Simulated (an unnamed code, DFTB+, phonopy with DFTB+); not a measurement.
**YTe (Fm-3m): a ladder of cost for phonons**

What does a cheap method lose on the vibrations of YTe (Fm-3m)?

Method: DFT LDA, scalar-relativistic, plane waves, PAW (first level), in the unnamed code.

The database entry behind the starting cell differs from later determinations by our own check (0.1 to 0.3 % short, probably kX units), so it need not match the best structure at ambient conditions.

**1. Starting point**

The structure is cubic, space group Fm-3m (No. 225). Conventional cell: a = 6.080 Å, b = 6.080 Å, c = 6.080 Å, α = 90.00°, β = 90.00°, γ = 90.00°. Y has 6 Te at 3.04 Å nearest. Nearest to Te lie 6 Y at 3.04 Å. Farther neighbours and most contacts between anions are not listed.

Structure file:

```cif
data_structure
_symmetry_space_group_name_H-M 'Fm-3m'
_symmetry_Int_Tables_number 225
_cell_length_a 6.0800
_cell_length_b 6.0800
_cell_length_c 6.0800
_cell_angle_alpha 90.000
_cell_angle_beta 90.000
_cell_angle_gamma 90.000
_cell_volume 224.76
loop_
_atom_site_label
_atom_site_type_symbol
_atom_site_symmetry_multiplicity
_atom_site_Wyckoff_symbol
_atom_site_fract_x
_atom_site_fract_y
_atom_site_fract_z
_atom_site_occupancy
Y1 Y 4 b 0.00000 0.50000 0.00000 1
Te1 Te 4 a 0.00000 0.00000 0.00000 1
```

**2. A first look**

A cheap run with smearing and empty bands tells whether the crystal has a gap, which sets the smearing width and the k meshes later on.

input.yaml reads:

```yaml
crystal:
  lattice:
    - [-3.04, 0.0, 3.04]
    - [0.0, 3.04, 3.04]
    - [-3.04, 3.04, 0.0]
  atoms:
    - { symbol: "Y", position: [0.5, 0.5, 0.5] }
    - { symbol: Te, position: [0.0, 0.0, 0.0] }
kpoints:
  mp_grid: { grid: [6, 6, 6] }
hamiltonian:
  xc: lda
scf:
  occupations: { method: gaussian, width: 0.1 }
output:
  forces: true
  stress: true
  eigenvalues: true
```

On the command line:

```
$ dft run input.yaml --threads 2 --pin off --max-ram 5120MiB --backend cpu --events-out ev --progress --plain --runs-dir out
```

Numbers of over 12 decimals in the logs are rounded to 6 here.

What it wrote:

```text
Engine: dft, x86_64-unknown-linux-gnu
Pseudopotentials: kind: paw
Pseudopotential: Y, paw, valence charge 11, recommended cutoff 420 eV (normal), Y.paw
Pseudopotential: Te, paw, valence charge 16, recommended cutoff 420 eV (normal), Te.paw
Functional definition: SPW92
  exchange = slater_x
  correlation = pw_c
Crystal: 2 atoms, lattice volume = 56.189 Å³
Basis set: ecut = 420 eV, 1067 PW (Γ)
Bands: 18, of which v1, the nominal top of the filled ones, is band 14 counted from 1 (13 counted from 0)
Symmetry: 48 space group operations
Space group: Fm-3m (ITA 225), of the structure as read, at distance tolerance 3.8e-5 Å
k-points: 16 of 216
Non-local potential: Y, projectors of the file, l = 0: 3, l = 1: 2, l = 2: 2, l = 3: 1
Non-local potential: Te, projectors of the file, l = 0: 2, l = 1: 2, l = 2: 2, l = 3: 2
PAW form: soft (Blöchl's): semilocal exchange-correlation on the pseudo side does not see the compensation charge
[...]
E_ewald      = -2501.084580
  E_core_change = 1.008247  (= ΣΔE_core)
  E_smearing   = -0.004630  (= −TS)
  E_closure    = 0.000000  (closes the sum)
  Σ components = -10575.595228   (vs F -10575.595228, Δ=0.00e0)
--- Forces (eV/Å), atoms counted from 1 ---
  atom   1  Y     -0.00000000    -0.00000000     0.00000000
  atom   2  Te    -0.00000000     0.00000000     0.00000000
  max |Σ_I F_I| component: 4.02e-29 eV/Å
--- Stress (GPa, compression-positive) ---
       -1.757175       0.000000      -0.000000
        0.000000      -1.757175      -0.000000
        0.000000       0.000000      -1.757175
  P = ⅓ Tr σ = -1.7572 GPa (-17.572 kbar)
--- Band table (eV; the first three rows and the last of 16) ---
  k-point 0: bands = [... 10 lower, 9.9646, 9.9646, 9.9646, 11.8592, 11.8592, 11.8592, 12.4813, 12.4813]
  k-point 1: bands = [... 10 lower, 8.4115, 9.1741, 9.1741, 12.1655, 12.2586, 12.2586, 13.6832, 13.6832]
  k-point 2: bands = [... 10 lower, 6.5613, 8.2944, 8.2944, 12.6835, 13.1664, 13.1664, 15.6701, 15.7861]
  k-point 15: bands = [... 10 lower, 7.2382, 7.8145, 7.9301, 11.7978, 13.5815, 13.9234, 14.6859, 14.7385]
[key lines of the parts left out:]
SCF converged after 7 iterations
Free energy (F): -10575.595228 eV
Fermi energy:    12.173607 eV
```

Elapsed: 0.49 s, on 2 threads of Intel Xeon Platinum 8488C (Sapphire Rapids), shared host; peak memory 0.37 GiB.

Worked out from the results:

```
pressure          : -1.757 GPa
volume per atom   : 28.09 Å³
gap on the k-mesh : 0 eV
```

No gap opens on this mesh, so smearing is kept; the start stands at -1.8 GPa.

**3. Relaxation**

Harmonic phonons need atoms free of forces, and the cell at zero pressure is wanted, so the reference level first brings cell and atoms to rest.

input.yaml, the sections that differ from step 2:

```yaml
kpoints:
  mp_grid: { grid: [10, 10, 10] }
relax:
  adjacent_minimum: "off"
  f_tol: 0.005
  max_steps: 80
  cell: { stress_tol: 0.05 }
# crystal, hamiltonian, scf, output: as in step 2
```

What it wrote:

```text
[...]
Crystal: 2 atoms, lattice volume = 56.189 Å³
Basis set: ecut = 420 eV, 1067 PW (Γ)
Bands: 18, of which v1, the nominal top of the filled ones, is band 14 counted from 1 (13 counted from 0)
Symmetry: 48 space group operations
[...]
k-points: 47 of 1000
[...]
SCF iter   1: F=—  HF=-10575.592133 eV  |F-HF|=—  |Δ(HF+E_count)|=         —  Δρ=5.00e-3  dr2=4.14e-3  ethr=1.77e-3  ⟨swp⟩=5.7  Hψ=4326  notcnv=0
[...]
SCF iter   7: F=-10575.589824 eV  HF=-10575.589824 eV  |F-HF|=4.83e-8  |Δ(HF+E_count)|=   3.44e-7  Δρ=9.36e-6  dr2=3.34e-8  ethr=3.70e-10  ⟨swp⟩=4.5  Hψ=3819  notcnv=0
SCF 1 converged in 7 iterations: F = -10575.589824 eV  dr2 = 3.34e-8
[...]
relax step   1: F+E_penalty+E_count = -10575.58982384 eV  Δ(F+E_penalty+E_count) = +0.000e0 eV  max|allowed force component| = 1.052e-28 eV/Å  Δτ_max = 0.0000 Å  P = -1.810 GPa  Ω = 56.189 Å³  (7 SCF iters, dr2 threshold 1.00e-7 eV, accepted)
[...]
relax step   2: F+E_penalty+E_count = -10575.59040758 eV  Δ(F+E_penalty+E_count) = -5.837e-4 eV  max|allowed force component| = 1.025e-29 eV/Å  Δτ_max = 0.0000 Å  P = +1.961 GPa  Ω = 53.376 Å³  energy of the carried Pulay correction = +3.859e-4 eV  (5 SCF iters, dr2 threshold 2.00e-7 eV, accepted)
[...]
relax step   4: F+E_penalty+E_count = -10575.59838671 eV  Δ(F+E_penalty+E_count) = -2.347e-5 eV  max|allowed force component| = 6.311e-30 eV/Å  Δτ_max = 0.0000 Å  P = -0.003 GPa  Ω = 54.744 Å³  energy of the carried Pulay correction = +1.941e-4 eV  (3 SCF iters, dr2 threshold 1.66e-8 eV, accepted)
[...]
relax step   5: F+E_penalty+E_count = -10575.59819952 eV  Δ(F+E_penalty+E_count) = +1.872e-4 eV  max|allowed force component| = 8.891e-30 eV/Å  Δτ_max = 0.0000 Å  P = -0.004 GPa  Ω = 54.744 Å³  stress off target by 3.61e-3 GPa  SCF on the basis re-selected at this cell (its energy is not comparable with the rows above)  (5 SCF iters)
basis re-selected at this cell: Δ(F+E_penalty+E_count) = +1.872e-4 eV, ΔP = -0.000 GPa vs the last step (what re-selecting the basis moved, of the pressure what is left beyond the Pulay correction that the steps carried, after the strain that the cell walked since its last selection, with what the two solves' SCF thresholds leave and, on support functions, any second-order correction that the steps lacked; it is no m [...]
SCF converged after 5 iterations
Free energy (F): -10575.598200 eV
[...]
Internal energy: -10575.594333 eV  (E = F + TS)
E sigma→0 (E₀):  -10575.596266 eV
Entropy (-TS):   -0.003867 eV (-1.933 meV/atom)
Fermi energy:    12.545331 eV
[...]
--- Stress (GPa, compression-positive) ---
       -0.003611       0.000000       0.000000
        0.000000      -0.003611      -0.000000
       -0.000000      -0.000000      -0.003611
  P = ⅓ Tr σ = -0.0036 GPa (-0.036 kbar)
--- Band table (eV; the first three rows and the last of 47) ---
  k-point 0: bands = [... 10 lower, 10.3542, 10.3542, 10.3542, 12.2106, 12.2106, 12.2106, 12.8672, 12.8672]
  k-point 1: bands = [... 10 lower, 9.6042, 9.9658, 9.9658, 12.3848, 12.3848, 12.4102, 13.3869, 13.3869]
  k-point 2: bands = [... 10 lower, 8.3351, 9.3069, 9.3069, 12.6109, 12.7761, 12.7761, 14.5410, 14.5410]
  k-point 46: bands = [... 10 lower, 7.6522, 7.9638, 8.0698, 12.6273, 13.9808, 14.0566, 15.1527, 15.2765]
--- Relaxed structure (4 steps of the walk, 4 accepted, 1 SCFs on fresh bases) ---
  F+E_penalty+E_count = -10575.59819952 eV   max|allowed force component| = 8.891e-30 eV/Å   (the final SCF, on the basis selected at the relaxed cell)
  cell:  # Å, volume = 54.7444 Å³
    - [-3.013723, 0, 3.013723]
    - [0, 3.013723, 3.013723]
    - [-3.013723, 3.013723, 0]
  atoms:
    - { symbol: Y, position: [0.5, 0.5, 0.5] }
    - { symbol: Te, position: [0, 0, 0] }
```

Elapsed: 4.4 s, on 2 threads; peak memory 0.44 GiB; 8.3 s of CPU time.

Relaxation path:

```
step  energy less that of the first step (eV)  largest force component (eV/Å)  pressure (GPa)  volume (Å³)
   1                                   0.0000                          0.0000           -1.81        56.19
   2                                  -0.0006                          0.0000            1.96        53.38
   3                                  -0.0085                          0.0000           -0.08        54.80
   4                                  -0.0086                          0.0000            0.00        54.74
  5*                                  -0.0084                          0.0000            0.00        54.74
```

Relaxation steps marked * repeat the geometry before them on a plane-wave basis chosen anew for their cell, so energy and pressure can jump there.

The run keeps the 48 symmetry operations that it works with, so distortions that break them were not tested.

```
conventional cell, symmetrised  before  after  change
                         a (Å)   6.080  6.027  -0.9 %
                         b (Å)   6.080  6.027  -0.9 %
                         c (Å)   6.080  6.027  -0.9 %
              volume (Å³/atom)   28.09  27.37  -2.6 %
```

The relaxed structure:

```xyz
2
Lattice="-3.0137 0.0000 3.0137 0.0000 3.0137 3.0137 -3.0137 3.0137 0.0000" Properties=species:S:1:pos:R:3 pbc="T T T"
Y    -3.0137    3.0137    3.0137
Te    0.0000    0.0000    0.0000
```

Numbers from this step:

| Quantity | Value |
| --- | --- |
| pressure | -0.003611 GPa |
| volume per atom | 27.37 Å³ |

**4. Tight relaxation**

Linear response wants forces and stress near zero, so the relaxation is tightened. Mesh or smearing change with it, which can move the cell a little.

input.yaml reads:

```yaml
crystal:
  lattice:
    - [-3.0137225512, 0.0, 3.0137225512]
    - [0.0, 3.0137225512, 3.0137225512]
    - [-3.0137225512, 3.0137225512, 0.0]
  atoms:
    - { symbol: "Y", position: [0.5, 0.5, 0.5] }
    - { symbol: Te, position: [0.0, 0.0, 0.0] }
kpoints:
  mp_grid: { grid: [12, 12, 12] }
hamiltonian:
  xc: lda
scf:
  occupations: { method: methfessel_paxton, width: 0.15 }
output:
  forces: true
  stress: true
  eigenvalues: true
relax:
  adjacent_minimum: "off"
  f_tol: 0.001
  max_steps: 60
  cell: { stress_tol: 0.01 }
```

What it wrote:

```text
[...]
Crystal: 2 atoms, lattice volume = 54.744 Å³
Basis set: ecut = 420 eV, 1067 PW (Γ)
Bands: 18, of which v1, the nominal top of the filled ones, is band 14 counted from 1 (13 counted from 0)
Symmetry: 48 space group operations
[...]
k-points: 72 of 1728
[...]
SCF iter   1: F=—  HF=-10575.601941 eV  |F-HF|=—  |Δ(HF+E_count)|=         —  Δρ=5.08e-3  dr2=4.09e-3  ethr=1.77e-3  ⟨swp⟩=6.0  Hψ=14809  notcnv=0
automatic band count: the SCF goes on with 22 bands, as 18 were too few: the levels above may hold too much charge
[...]
SCF iter   2: F=—  HF=-10575.599839 eV  |F-HF|=—  |Δ(HF+E_count)|=   2.10e-3  S|Δr|=    0.00e0  Δρ=2.41e-3  dr2=9.36e-4  ethr=1.51e-5  ⟨swp⟩=2.0  Hψ=2475  notcnv=0
[...]
SCF iter   7: F=-10575.599671 eV  HF=-10575.599671 eV  |F-HF|=4.09e-9  |Δ(HF+E_count)|=   4.79e-7  S|Δr|=    0.00e0  Δρ=2.94e-6  dr2=3.34e-9  ethr=3.70e-10  ⟨swp⟩=7.2  Hψ=7479  notcnv=0
SCF 1 converged in 7 iterations: F = -10575.599671 eV  dr2 = 3.34e-9
[...]
relax step   1: F+E_penalty+E_count = -10575.59967069 eV  Δ(F+E_penalty+E_count) = +0.000e0 eV  max|allowed force component| = 1.074e-28 eV/Å  Δτ_max = 0.0000 Å  P = -0.008 GPa  Ω = 54.744 Å³  (7 SCF iters, dr2 threshold 1.00e-7 eV, accepted)
Bands: 22, of which v1, the nominal top of the filled ones, is band 14 counted from 1 (13 counted from 0)
[...]
eigensolver tolerance schedule: the retry pair's looser diagonalisation over-reported the residual by 30534.79 of it (diagonalisation noise at an unbounded share of the residual, at the tolerance the schedule requests for it); recorded, not acted on — ethr = c·dr2/N_el stays at c = 1.0e-1
[...]
SCF 2 converged in 5 iterations: F = -10575.599671 eV  dr2 = 1.02e-13
relax step   2: F+E_penalty+E_count = -10575.59967070 eV  Δ(F+E_penalty+E_count) = -2.254e-9 eV  max|allowed force component| = 1.479e-29 eV/Å  Δτ_max = 0.0000 Å  P = -0.008 GPa  Ω = 54.744 Å³  stress off target by 8.05e-3 GPa  SCF on the basis re-selected at this cell (its energy is not comparable with the rows above)  (5 SCF iters)
basis re-selected at this cell: Δ(F+E_penalty+E_count) = -2.254e-9 eV, ΔP = -0.000 GPa vs the last step (what re-selecting the basis moved, of the pressure what is left beyond the Pulay correction that the steps carried, after the strain that the cell walked since its last selection, with what the two solves' SCF thresholds leave and, on support functions, any second-order correction that the steps lacked; it is no m [...]
SCF converged after 5 iterations
Stability not checked: this state was not tested for a lower state beside it, because cold or Methfessel-Paxton smearing, or corrected tetrahedra, fill the levels in a way that the test cannot read (fill_not_monotonic; see scf.lower_state_search)
Free energy (F): -10575.599671 eV
[...]
Internal energy: -10575.602387 eV  (E = F + TS)
E sigma→0 (E₀):  -10575.600350 eV
Entropy (-TS):   0.002716 eV (1.358 meV/atom)
Fermi energy:    12.526569 eV
[...]
--- Stress (GPa, compression-positive) ---
       -0.008048       0.000000       0.000000
        0.000000      -0.008048      -0.000000
       -0.000000      -0.000000      -0.008048
  P = ⅓ Tr σ = -0.0080 GPa (-0.080 kbar)
--- Band table (eV; the first three rows and the last of 72) ---
  k-point 0: bands = [... 10 lower, 10.3564, 10.3564, 10.3564, 12.2082, 12.2082, 12.2082, 12.8641, 12.8641, ... 4 higher]
  k-point 1: bands = [... 10 lower, 9.7991, 10.0694, 10.0694, 12.3359, 12.3359, 12.3691, 13.2361, 13.2361, ... 4 higher]
  k-point 2: bands = [... 10 lower, 8.7622, 9.5250, 9.5250, 12.5409, 12.6215, 12.6215, 14.1188, 14.1188, ... 4 higher]
  k-point 71: bands = [... 10 lower, 7.8355, 7.8355, 7.8614, 13.3283, 13.3283, 14.0672, 15.1484, 15.2828, ... 4 higher]
--- Relaxed structure (1 steps of the walk, 1 accepted, 1 SCFs on fresh bases) ---
[...]
cell:  # Å, volume = 54.7444 Å³
    - [-3.0137225512, 0.0, 3.0137225512]
    - [0.0, 3.0137225512, 3.0137225512]
    - [-3.0137225512, 3.0137225512, 0.0]
  atoms:
    - { symbol: Y, position: [0.500000, 0.500000, 0.500000] }
    - { symbol: Te, position: [0.0, 0.0, 0.0] }
```

Elapsed: 3.3 s, on 2 threads; peak memory 0.46 GiB; 6.4 s of CPU time.

Little changed from the start: no atom moved by 0.005 Å and no cell edge by 0.1 %.

Worked out from the results:

```yaml
pressure: -0.008048 GPa
```

The pressure is down to 0.008 GPa, small enough for phonons.

**5. Linear response in the unnamed code**

Linear response needs no supercell and no finite shift, so it serves as the reference.

input.yaml, the sections that differ from step 4:

```yaml
output:
  eigenvalues: true
phonons:
  method: dfpt
  qmesh: [3, 3, 3]
  temperatures: { t_max: 1000, t_step: 50 }
  qpath:
    path:
      - [[0.0, 0.0, 0.0], [0.0, 0.5, 0.5], [0.0, 0.625, 0.375]]
      - [[-0.375, 0.375, 0.0], [0.0, 0.0, 0.0], [0.0, 0.5, 0.0], [-0.25, 0.5, 0.25], [0.0, 0.5, 0.5]]
    npoints: 12
# crystal, kpoints, hamiltonian, scf: as in step 4
# relax: removed
```

What it wrote:

```text
[...]
Crystal: 2 atoms, lattice volume = 54.744 Å³
Basis set: ecut = 420 eV, 1067 PW (Γ), exchange–correlation on 60×60×60 points (8 copies of the dense FFT grid, shifted against one another)
Bands: 18, of which v1, the nominal top of the filled ones, is band 14 counted from 1 (13 counted from 0)
Symmetry: 48 space group operations
k-points: 72 of 1728
[...]
SCF iter   1: F=—  HF=-10575.601942 eV  |F-HF|=—  |Δ(HF+E_count)|=         —  Δρ=5.08e-3  dr2=4.09e-3  ethr=1.77e-3  ⟨swp⟩=6.0  Hψ=14809  notcnv=0
[...]
SCF iter   9: F=-10575.599671 eV  HF=-10575.599671 eV  |F-HF|=1.82e-12  |Δ(HF+E_count)|=  5.28e-11  S|Δr|=    0.00e0  Δρ=1.10e-8  dr2=5.07e-14  ethr=1.00e-12  ⟨swp⟩=10.5  Hψ=8042  notcnv=0
SCF 1 converged in 9 iterations: F = -10575.599671 eV  dr2 = 5.07e-14
[...]
phonons: the bands overlap, so this run is a metal and interpolates without the dipole-dipole term. If the crystal is really an insulator or semiconductor, its LO-TO splitting is missing
NSCF: frozen V_eff on 72 k-points
[...]
DFPT response loops at q = (0, 0, 0) (fractional): preconditioner auto → Kerker (q_TF=auto, 2.425 Å⁻¹) (partly filled bands, converged f_vac=0.000); β = 1.00, the filter's whole step (`scf.mixing.beta` (0.50) is not read by the response loops under this deck's `scf.mixing.preconditioner`; to damp them name `kerker` or `kerker_dos`, under which they read `scf.mixing.beta`, and type it under 1.00, their step now; both keys bind the ground state too); Broyden in place of MSR1
[...]
SCF converged after 9 iterations
[...]
Free energy (F): -10575.599671 eV
[...]
Internal energy: -10575.602387 eV  (E = F + TS)
E sigma→0 (E₀):  -10575.600350 eV
Entropy (-TS):   0.002716 eV (1.358 meV/atom)
Fermi energy:    12.526569 eV
[...]
--- Band table (eV; the first three rows and the last of 72) ---
  k-point 0: bands = [... 10 lower, 10.3564, 10.3564, 10.3564, 12.2082, 12.2082, 12.2082, 12.8641, 12.8641, ... 4 higher]
  k-point 1: bands = [... 10 lower, 9.7991, 10.0694, 10.0694, 12.3359, 12.3359, 12.3691, 13.2361, 13.2361, ... 4 higher]
  k-point 2: bands = [... 10 lower, 8.7622, 9.5250, 9.5250, 12.5409, 12.6215, 12.6215, 14.1188, 14.1188, ... 4 higher]
  k-point 71: bands = [... 10 lower, 7.8355, 7.8355, 7.8614, 13.3283, 13.3283, 14.0672, 15.1484, 15.2828, ... 4 higher]
--- Phonons (Γ-DFPT): 2 representative perturbations + reference (Σ response iterations 6) ---
  ASR residual: 3.741e-5 → 0.000e0 eV/Å²; symmetrization residual: 4.182e-5 eV/Å²
  ASR residual per site (eV/Å²): 3.55e-5 3.74e-5
  Γ frequencies (cm⁻¹): 0.00 0.00 0.00 183.44 183.44 183.44
--- Phonons (arbitrary-q DFPT): 4 irreducible q on the 3×3×3 mesh ---
  q = [0.0000, 0.0000, 0.0000] (star 1, of the zone-centre solve; hermiticity 1.29e-5, symmetrization 1.40e-12): -0.00 -0.00 0.00 183.44 183.44 183.44
  q = [0.0000, 0.0000, 0.3333] (star 8, 2 solved perturbations on 936 of 1728 k-point pairs; hermiticity 1.24e-5, symmetrization 3.70e-11): 89.69 89.69 97.75 156.20 157.55 157.55
  q = [0.0000, 0.3333, 0.3333] (star 6, 4 solved perturbations in 1608 linear systems a pass and spin channel, the states on 510 of 1728 k-point pairs; hermiticity 9.28e-6, symmetrization 2.31e-11): 36.20 36.20 73.74 155.93 182.43 182.43
[...]
sum rule: each row above includes the acoustic sum rule's correction from the zone centre's row sums; it moved no ω² by more than (0.33 cm⁻¹)²
  mesh force constants: q→R imaginary residual 2.01e-16; ASR residual 3.741e-5 → 0.000e0 eV/Å²; symmetrization residual 6.217e-15 eV/Å²
  interpolated dispersion: 74 rows × 6 modes
  density of states and harmonic sums: on the 18×18×18 q-mesh, interpolated from the force constants of a 3×3×3 supercell (no non-analytic term)
  largest difference from the sums on the solved wave vectors: F 2.24e-2 eV, S 2.79e-5 and C_V 5.50e-6 eV/K
  zero-point energy: 0.043198 eV/cell   skipped modes (ω ≤ 0): 16, of them read as no rigid motion or as one in doubt: 13 (4.681e-2 modes/cell left out, lowest -34.73 cm⁻¹)   left out of the sums: 7.89e-3 of the cell's modes: C_V's classical limit lies that fraction below 3 k_B per atom; for a crystal, a wire or a layer, F and S can be off by more, and a phonons.interpolated_qmesh denser along its periods is the remedy for the sampling
```

It took 3.5 min on 2 threads; peak memory 2.4 GiB.

Worked out from the results:

```
sum-rule residual before enforcement                               : 3.74e-5 eV/Å²
lowest frequency on the path                                       : -34.73 cm⁻¹
share of modes beyond 3i cm⁻¹ on the dense interpolated mesh       : 0.0075
highest optical zone-centre mode (no LO-TO term)                   : 183.4 cm⁻¹
lowest optical zone-centre mode                                    : 183.4 cm⁻¹
lowest mode on the q mesh (acoustic ones at the zone centre apart) : 34.37 cm⁻¹
```

Frequencies (cm⁻¹) at each irreducible wavevector; negative means imaginary. Frequencies by wavevector:

```
   q (fractions)  star  mode 1  mode 2  mode 3  mode 4  mode 5  mode 6
           0 0 0     1       0       0       0   183.4   183.4   183.4
      0 0 0.3333     8   89.69   89.69   97.75   156.2   157.6   157.6
 0 0.3333 0.3333     6    36.2    36.2   73.74   155.9   182.4   182.4
0 0.3333 -0.3333    12   34.37   76.21      87     154   157.3   179.1
```

No LO-TO term; unit eigenvectors of the mass-weighted matrix. Modes at Γ, with each element's share of the kinetic energy:

```
mode  frequency (cm⁻¹)  symmetry  Y %  Te %
   1               0.0       T1u   41    59
   2               0.0       T1u   41    59
   3               0.0       T1u   41    59
   4             183.4       T1u   59    41
   5             183.4       T1u   59    41
   6             183.4       T1u   59    41
```

Displacements in mode 6 (183.4 cm⁻¹), the largest set to 1:
```
Y1   0.00  1.00  0.72
Te2  0.00 -0.70 -0.50
```

The lowest mode on the 3×3×3 mesh, acoustic ones at Γ apart, lies at 34 cm⁻¹. Between the solved points the interpolation dips to 35i cm⁻¹, which a larger supercell would have to confirm.

(Continued in part 2 of 3.)

[Host names and launcher messages were left out of these logs when they were recorded.]

[Logs are printed without paths, hosts, clocks, repeated set-up lines and the standing remarks that a program may print on its own settings, such as how far it seeks lower states.]

[Hosts, paths, dates, database ids (printed as entryN), source tags and the programs' standing remarks are cut or masked in the printed files.]
